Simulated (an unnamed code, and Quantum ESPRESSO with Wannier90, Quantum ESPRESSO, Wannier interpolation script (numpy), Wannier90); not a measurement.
# BaZn: Hall conductivities by two programs

The same cell of BaZn goes through two programs. Which numbers are robust?

Calculated with the unnamed code, and Quantum ESPRESSO with Wannier90; PBEsol, plane waves, spinors with spin–orbit coupling; Wannier interpolation.

This is a report of a sequence of runs, with most program output left out.

### Step 1. The structure

Symmetry: Pm-3m, No. 221, cubic system. The conventional cell has a = 4.079 Å, b = 4.079 Å, c = 4.079 Å, α = 90.00°, β = 90.00°, γ = 90.00°. Nearest to Ba lie 8 Zn at 3.53 Å. Nearest to Zn lie 8 Ba at 3.53 Å. Farther neighbours are not listed.

Structure file:

```cif
data_structure
_symmetry_space_group_name_H-M 'Pm-3m'
_symmetry_Int_Tables_number 221
_cell_length_a 4.0785
_cell_length_b 4.0785
_cell_length_c 4.0785
_cell_angle_alpha 90.000
_cell_angle_beta 90.000
_cell_angle_gamma 90.000
_cell_volume 67.84
loop_
_atom_site_label
_atom_site_type_symbol
_atom_site_symmetry_multiplicity
_atom_site_Wyckoff_symbol
_atom_site_fract_x
_atom_site_fract_y
_atom_site_fract_z
_atom_site_occupancy
Ba1 Ba 1 a 0.00000 0.00000 0.00000 1
Zn1 Zn 1 b 0.50000 0.50000 0.50000 1
```

The cell is taken from the Materials Project. The cell comes from a database of computed structures and need not be a phase that has been made.

### Step 2. Self-consistent run, the unnamed code

A spin Hall current needs spin–orbit coupling here, so the states are spinors from the start. The run fixes the density and the energy scale for the windows of the Wannier step. A path through the zone is solved too, as a test for the model.

Input file input.yaml:

```yaml
crystal:
  lattice:
    - [4.07851334, 0.0, 0.0]
    - [0.0, 4.07851334, 0.0]
    - [0.0, 0.0, 4.07851334]
  atoms:
    - { symbol: Ba, position: [0.0, 0.0, 0.0] }
    - { symbol: Zn, position: [0.5, 0.5, 0.5] }
kpoints:
  mp_grid: { grid: [5, 5, 5] }
  band_path:
    path:
      - [0.0, 0.0, 0.0]
      - [0.0, 0.5, 0.0]
      - [0.5, 0.5, 0.0]
      - [0.0, 0.0, 0.0]
      - [0.5, 0.5, 0.5]
      - [0.0, 0.5, 0.0]
    npoints: 15
scf:
  occupations: { method: fermi_dirac, width: 0.05 }
  n_extra_bands: 24
  max_iter: 120
hamiltonian:
  xc: pbesol
magnetization:
  noncollinear: true
  spin_orbit: true
output:
  write_bands: true
  eigenvalues: true
checkpoint:
  write: ck
```

Command:

```
dft run input.yaml --threads 2 --pin off --max-ram 6144MiB --backend cpu --events-out ev --progress --plain --runs-dir out
```

Elapsed: 16 s, on 2 threads of Arm Neoverse V2, shared host; peak memory 0.55 GiB; 33 s of CPU time.

This step gave:

```yaml
fermi_energy: 7.703 eV
```

The run, held to time reversal, converged; its Fermi energy lies at 7.70 eV on this program's zero.

### Step 3. Overlaps and projections

Hall sums need up to millions of k-points, far too many to solve directly. Wannier functions carry the Hamiltonian from a coarse mesh to any point. States in the frozen window are kept exactly on the mesh, and the wide outer window gives the s and p orbitals states to project on.

Trial orbitals: Ba 6s, Ba 6p, Ba 5d, Zn 4s, Zn 4p and Zn 3d (36 spinor functions). The windows are counted from the Fermi energy of the run before: outer to 23.7 eV above it, frozen to 3.0 eV.

input.yaml, the sections that differ from step 2:

```yaml
kpoints:
  mp_grid: { grid: [5, 5, 5] }
checkpoint:
  read: ck
output:
  wannier:
    kmesh: [4, 4, 4]
    projections:
      - { species: Ba, l: s, shell: 6 }
      - { species: Ba, l: p, shell: 6 }
      - { species: Ba, l: d, shell: 5 }
      - { species: Zn, l: s, shell: 4 }
      - { species: Zn, l: p, shell: 4 }
      - { species: Zn, l: d, shell: 3 }
    seedname: w
    disentanglement:
      window: [0.37, 31.44]
      frozen_window: [0.37, 10.7]
      conv_tol: 1.0e-07
      mix: 1.0
    minimise: true
    conv_tol: 1.0e-05
    max_iter: 1500
    write_tb: true
# crystal, scf, hamiltonian, magnetization: as in step 2
```

It took 37 s on 2 threads; peak memory 0.85 GiB.

Numbers from this step:

| Quantity | Value |
| --- | --- |
| gauge-invariant spread | 50.03 Å² |
| total spread | 63.43 Å² |
| line searches of the spread | 67 |
| subspace iterations | 73 |
| mean miss of frozen states between mesh points | 0.007232 eV |

The run warns that some states missed the solver's threshold; the test on the path below shows whether that reached the model.

### Step 4. Interpolation on dense meshes

The spin Berry curvature peaks sharply where spin–orbit coupling splits states near the Fermi energy, so the sum is repeated on finer meshes, and a temperature smooths the occupation step.

A script picks the subspace from the projections, lowers the spread by a short descent, and takes spin and orbital operators from the orthonormalised projections. Pairs of states closer than 0.02 eV are damped in the spin and orbital sums (the key broadening serves the optics alone). Meshes are rounded to multiples of the Wannier mesh, and the results are averaged over the point group, which imposes its zeros and equalities. The tops of the windows are set anew from the energies on the Wannier mesh. 

Input file berry.in:

```
seed = w
model = projections
fermi_energy = 7.70308
temperature = 300
threads = 2
electrons = 14
meshes = 24 24 24  52 52 52  76 76 76
reduce_mesh = true
outer_window = 0.37 28.39
frozen_window = 0.37 10.70
subspace_iterations = 15
spread_steps = 150
start = atomic
broadening = 0.2
bands_file = bands.tsv
path = 0 0 0  0 0.5 0  0.5 0.5 0  0 0 0  0.5 0.5 0.5  0 0.5 0
check_window = 1.5
```

Command:

```
python berry.py berry.in
```

Run time: 47 s. Hardware: 2 threads; peak memory 0.34 GiB.

Counting electrons on the dense mesh moves the Fermi energy by -67 meV from the typed one; the mesh and smearing of the self-consistent run and the miss of the model all enter. All sums of the script use the moved value.

The model follows the run's bands within 1.5 eV of the Fermi energy to 35 meV r.m.s. and 159 meV at worst, inside the 50 and 400 meV that were set as limits.

On the meshes from coarse to fine the spin Hall component z:xy at 300 K reads 326, 327 and 326 (hbar/e) S/cm. The last step changes it by under 1 %, so at the Fermi energy the sum has settled for this model.

T = 300 K, mesh [76, 76, 76]. Table of spin Hall conductivity, z:xy = x:yz = y:zx by shift of the Fermi energy, zero at the neutral filling:

shift of the Fermi energy (eV), spin Hall conductivity, z:xy = x:yz = y:zx ((hbar/e) S/cm) and a bar from the least value:
```
    -1.50          2 ########
    -1.40          3 ########
    -1.35          4 ########
    -1.25          5 ########
    -1.20          7 ########
    -1.10          6 ########
    -1.00          7 ########
    -0.95          9 ########
    -0.85         15 ########
    -0.75         21 ########
    -0.70         24 ########
    -0.60         34 #########
    -0.55         44 #########
    -0.45        106 ############
    -0.35        265 ##################
    -0.30        298 ###################
    -0.20        314 ###################
    -0.10        319 ####################
    -0.05        322 ####################
     0.00        326 ####################
     0.05        330 ####################
     0.10        335 ####################
     0.20        348 #####################
     0.30        368 #####################
     0.35        384 ######################
     0.45        440 ########################
     0.55        568 #############################
     0.60        593 ##############################
     0.70        228 ################
     0.75        104 ###########
     0.85         -7 #######
     0.95        -37 ######
     1.00        -40 ######
     1.10        -39 ######
     1.20        -51 ######
     1.25        -82 ####
     1.35       -198 
     1.40       -163 #
     1.50        -63 #####
```

### Step 5. Self-consistent run, Quantum ESPRESSO

The second program starts from the same cell.

Input file scf.in:

```
&control
  calculation = 'scf', prefix = 'w', outdir = './tmp', pseudo_dir = './pseudo'
/
&system
  ibrav = 0, nat = 2, ntyp = 2
  ecutwfc = 85
  occupations = 'smearing', smearing = 'fd', degauss = 0.003675
  nbnd = 55
  noncolin = .true., lspinorb = .true.
/
&electrons
  conv_thr = 1e-09, mixing_beta = 0.4, mixing_mode = 'plain', electron_maxstep = 100
/
CELL_PARAMETERS angstrom
 4.07851334 0.00000000 0.00000000
 0.00000000 4.07851334 0.00000000
 0.00000000 0.00000000 4.07851334
ATOMIC_SPECIES
 Ba 1.0 Ba.upf
 Zn 1.0 Zn.upf
ATOMIC_POSITIONS crystal
 Ba 0.00000000 0.00000000 0.00000000
 Zn 0.50000000 0.50000000 0.50000000
K_POINTS automatic
 4 4 4 0 0 0
```

Command:

```
OMP_NUM_THREADS=1 mpirun -n 2 pw.x -nk 2 -in scf.in > scf.out
```

Numbers from this step:

```yaml
fermi_energy: 8.511 eV
```

The run, held to time reversal, converged; its Fermi energy lies at 8.51 eV on this program's zero.

### Step 6. States on the Wannier mesh

This interface needs every point of a uniform mesh, without symmetry, and many empty states for the outer window.

Input file nscf.in:

```
&control
  calculation = 'nscf', prefix = 'w', outdir = './tmp', pseudo_dir = './pseudo', verbosity = 'low'
/
&system
  ibrav = 0, nat = 2, ntyp = 2
  ecutwfc = 85
  occupations = 'smearing', smearing = 'fd', degauss = 0.003675
  nbnd = 90
  noncolin = .true., lspinorb = .true.
  nosym = .true., noinv = .true.
/
&electrons
  conv_thr = 1e-09, mixing_beta = 0.4, mixing_mode = 'plain', electron_maxstep = 100, diago_full_acc = .true.
/
CELL_PARAMETERS angstrom
 4.07851334 0.00000000 0.00000000
 0.00000000 4.07851334 0.00000000
 0.00000000 0.00000000 4.07851334
ATOMIC_SPECIES
 Ba 1.0 Ba.upf
 Zn 1.0 Zn.upf
ATOMIC_POSITIONS crystal
 Ba 0.00000000 0.00000000 0.00000000
 Zn 0.50000000 0.50000000 0.50000000
K_POINTS crystal
64
 0.0000000000 0.0000000000 0.0000000000 0.01562500
 0.0000000000 0.0000000000 0.2500000000 0.01562500
 0.0000000000 0.0000000000 0.5000000000 0.01562500
 ... (the rest of the uniform mesh)
```

Command:

```
OMP_NUM_THREADS=1 mpirun -n 2 pw.x -nk 2 -in nscf.in > nscf.out
```

### Step 7. Overlaps, projections and spin matrices

Overlaps between neighbouring points give spreads and the position operator; the spin matrices serve the spin current.

Input file pw2wan.in:

```
&inputpp
  outdir = './tmp', prefix = 'w', seedname = 'w'
  write_mmn = .true., write_amn = .true., write_spn = .true., spn_formatted = .true.
/
```

Command:

```
OMP_NUM_THREADS=1 mpirun -n 2 pw2wannier90.x -in pw2wan.in > pw2wannier90.out
```

### Step 8. Subspace and localisation

Wannier90 first disentangles the subspace, then fixes the gauge.

Input file w.win:

```
num_wann = 36
num_bands = 74
exclude_bands = 1-16
dis_win_max = 33.06
dis_froz_max = 11.51
dis_num_iter = 200
dis_conv_tol = 1e-7
dis_mix_ratio = 0.8
num_iter = 200
conv_tol = 1e-6
conv_window = 4
num_print_cycles = 50
guiding_centres = true
spinors = true
spn_formatted = true
write_u_matrices = true
begin projections
f=0.000000,0.000000,0.000000:s;p;d
f=0.500000,0.500000,0.500000:s;p;d
end projections
begin unit_cell_cart
ang
 4.07851334 0.00000000 0.00000000
 0.00000000 4.07851334 0.00000000
 0.00000000 0.00000000 4.07851334
end unit_cell_cart
begin atoms_frac
Ba 0.00000000 0.00000000 0.00000000
Zn 0.50000000 0.50000000 0.50000000
end atoms_frac
mp_grid = 4 4 4
begin kpoints
 0.0000000000 0.0000000000 0.0000000000
 0.0000000000 0.0000000000 0.2500000000
 0.0000000000 0.0000000000 0.5000000000
 ... (the rest of the uniform mesh)
end kpoints
```

Command:

```
OMP_NUM_THREADS=1 mpirun -n 2 wannier90.x w > wannier90.out
```

Numbers from this step:

- gauge-invariant spread: 47.66 Å²
- diagonal spread: 0.003869 Å²
- off-diagonal spread: 12.21 Å²
- total spread: 59.88 Å²

Interpolated by postw90 (geninterp) along a path through the zone, the model misses the run's bands near the Fermi energy by 24 meV r.m.s. (86 meV at most).

### Step 9. Berry-phase sums

The same sums are made on Wannier90's model.

A script takes Wannier90's subspace and gauge as they are, with no iterations of its own, and reads the exact spin matrices. Pairs of states closer than 0.02 eV are damped in the spin and orbital sums (the key broadening serves the optics alone). Meshes are rounded to multiples of the Wannier mesh, and the results are averaged over the point group, which imposes its zeros and equalities. The key l_leaves_out drops the listed p shells from the orbital operator. 

Input file berry.in:

```
seed = w
model = wannier90
reduce_mesh = true
fermi_energy = 8.51056
temperature = 300
threads = 2
electrons = 14
meshes = 24 24 24  52 52 52  76 76 76
outer_window = 1.28 33.06
frozen_window = 1.28 11.51
l_leaves_out = 2 5  # p shells of the metals
broadening = 0.2
```

Command:

```
python berry.py berry.in
```

Wall time 43 s (2 threads); peak memory 0.35 GiB; 84 s of CPU time.

Counting electrons on the dense mesh moves the Fermi energy by +55 meV from the typed one; the mesh and smearing of the self-consistent run and the miss of the model all enter. All sums of the script use the moved value.

The model follows the run's bands within 1.5 eV of the Fermi energy to 24 meV r.m.s. and 86 meV at worst, inside the 50 and 400 meV that were set as limits.

On the meshes from coarse to fine the spin Hall component z:xy at 300 K reads 313, 313 and 312 (hbar/e) S/cm. The last step changes it by under 1 %, so at the Fermi energy the sum has settled for this model.

### Step 10. Side by side

Potentials: PAW in the unnamed code, norm-conserving in Quantum ESPRESSO. Cutoffs 420 and 1156.5 eV, self-consistent meshes 5×5×5 and 4×4×4, smearing 0.05 and 0.05 eV.

```tsv
quantity	unnamed code	Quantum ESPRESSO
spin Hall conductivity ((hbar/e) S/cm)	326	312
miss along the path near the Fermi energy, r.m.s. (eV)	0.03502	0.0235
```

The runs together, line z:xy. Spin Hall conductivity, z:xy against shift of the Fermi energy, zero at the neutral filling; values in (hbar/e) S/cm:

```tsv
shift of the Fermi energy (eV)	unnamed code	Quantum ESPRESSO
-1.50	2.1	2.7
-1.40	3.3	3.6
-1.30	4.5	4.8
-1.20	7	8.7
-1.10	6	8
-1.00	6.7	8
-0.90	12.1	13.4
-0.80	17.9	22.1
-0.65	28	42.6
-0.55	43.5	88.3
-0.45	106	188
-0.35	265	241
-0.25	310	271
-0.15	316	290
-0.05	322	306
0.00	326	312
0.05	330	318
0.15	341	330
0.25	357	346
0.35	384	368
0.45	440	403
0.55	568	488
0.65	444	589
0.80	35.6	84.8
0.90	-28.4	-17.4
1.00	-39.6	-33.8
1.10	-39.2	-31.8
1.20	-51.4	-39.9
1.30	-148	-109
1.40	-163	-187
1.50	-63.2	-74.1
```

### Step 11. A check by hand

The volume an atom is 33.92 Å³, and its cube root, d = 3.24 Å, serves as a length scale. One conductance quantum over that length gives (e²/h)/d = 3.874×10⁻⁵ S / 3.24×10⁻⁸ cm = 1196 S/cm. The computed 312 (ħ/e) × S/cm is 0.26 of that. For a sample with a resistivity of 50 μΩ cm (σ = 2×10⁴ S/cm, a value assumed for the example) the spin Hall angle, θ = (2e/ħ) σ_s/σ, would be 2 × 312/20000 = 3.1 %; authors who leave out the factor 2 quote half of that.

### Step 12. What came out

| Item | Value |
| --- | --- |
| spin Hall conductivity, the unnamed code | 326 (hbar/e) S/cm |
| spin Hall conductivity, Quantum ESPRESSO | 312 (hbar/e) S/cm |

What this shows: The spin Hall conductivities, 326 and 312, differ by 4.3 % of the larger. Over the scan the two curves (z:xy) lie furthest apart at a shift of 0.70 eV (228 against 439), which is 35 % of the larger curve's peak. Both models are summed by one script on like meshes, so this tests the states and the Wannier functions, not the sum. The spin operators differ too: projected for the unnamed code, exact for Quantum ESPRESSO. postw90, at 0 K, on coarse meshes and at the typed Fermi energy (-55 meV from the one used above), gives a spin Hall component z:xy of 302 on 12×12×12; sums at 0 K on such meshes scatter, so these are rough checks. Only the intrinsic part is computed; wherever there are carriers, scattering adds side-jump and skew parts of either sign. The cell comes from a database of computed structures and need not be a phase that has been made.

[Logs and program files are shortened in this print: banners, set-up blocks, solver, clock and traceback lines can be left out without a mark of their own.]

[Logs are printed without paths, hosts, clocks, repeated set-up lines and the standing remarks that a program may print on its own settings, such as how far it seeks lower states.]

[Hosts, paths, dates, database ids (printed as entryN), source tags and the programs' standing remarks are cut or masked in the printed files.]

[Where a cell is said to come from a database of computed structures, the database is the Materials Project.]

[Lattice constants of own cells that a recipe calls measured were typed without a cited source.]

[This study's Quantum ESPRESSO runs used version 7.5.]
